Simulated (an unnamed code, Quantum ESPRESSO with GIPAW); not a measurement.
# SiO2: working out the 17O quadrupolar coupling

A plane-wave PAW calculation (PBEsol, the unnamed code) gives this electric field gradient, in 10²¹ V/m² and Cartesian axes, at one O site of SiO2 (atom 4; bridging Si-O-Si, 142°; site symmetry 1):

```
     -4.5665       -0.3657       -1.6198
     -0.3657        4.4732        6.6690
     -1.6198        6.6690        0.0933
```

17O has spin 5/2, Q = -0.02558 barn and |γ|/2π = 5.7742 MHz/T. The cell is the C2 form of a database entry, atoms relaxed, static and at 0 K. 

**Task.** Find C_Q, η_Q and ν_Q, and the shift and width of the central transition under fast MAS at 9.4 T and 18.8 T.

1. The tensor is symmetric and traceless. Its eigenvalues, ordered by size, are V_xx = -3.6137, V_yy = -5.8007 and V_zz = 9.4144.

2. η_Q = (V_xx − V_yy)/V_zz = 0.232.

3. C_Q = eQV_zz/h. One unit of 10²¹ V/m² with one barn gives 24.18 MHz, so C_Q = 24.18 × −0.02558 × 9.4144 = -5.823 MHz. A spectrum shows its size, not its sign.

4. ν_Q = 3C_Q/[2I(2I−1)] = 0.873 MHz in size, and P_Q = |C_Q|√(1 + η²/3) = 5.875 MHz.

5. The resonances lie at ν0 = 54.28 and 108.56 MHz, so ν_Q/ν0 is 0.016 at most and second order holds. The centre of gravity moves by δ_Q = −(3/40)(P_Q/ν0)² F × 10⁶ ppm, with F = [I(I+1) − 3/4]/[I²(2I−1)²] = 0.08: -70.3 ppm at 9.4 T and -17.6 ppm at 18.8 T.

6. Summing the second-order term over orientations gives a full width of 160 ppm (8.7 kHz) and 39.9 ppm (4.3 kHz). In ppm both fall as 1/B²: (9.4/18.8)² = 0.250. The spinning rate must pass the static width for this shape to show cleanly.

Cost of the run (unnamed code, SCF and fields at the nuclei, PBEsol, SiO2, 9 atoms, k-mesh 4×4×3, cutoff 420 eV): 3.5 s of wall time on 4 threads of Arm Neoverse V1, shared host.

[Banner, clock, file and message-heading lines were taken out of the pw.x and gipaw.x logs.]

[Logs are printed without paths, hosts, clocks, repeated set-up lines and the standing remarks that a program may print on its own settings, such as how far it seeks lower states.]

[Hosts, paths, dates, database ids (printed as entryN), source tags and the programs' standing remarks are cut or masked in the printed files.]

[This study's Quantum ESPRESSO runs used a patched development version (8.0dev).]
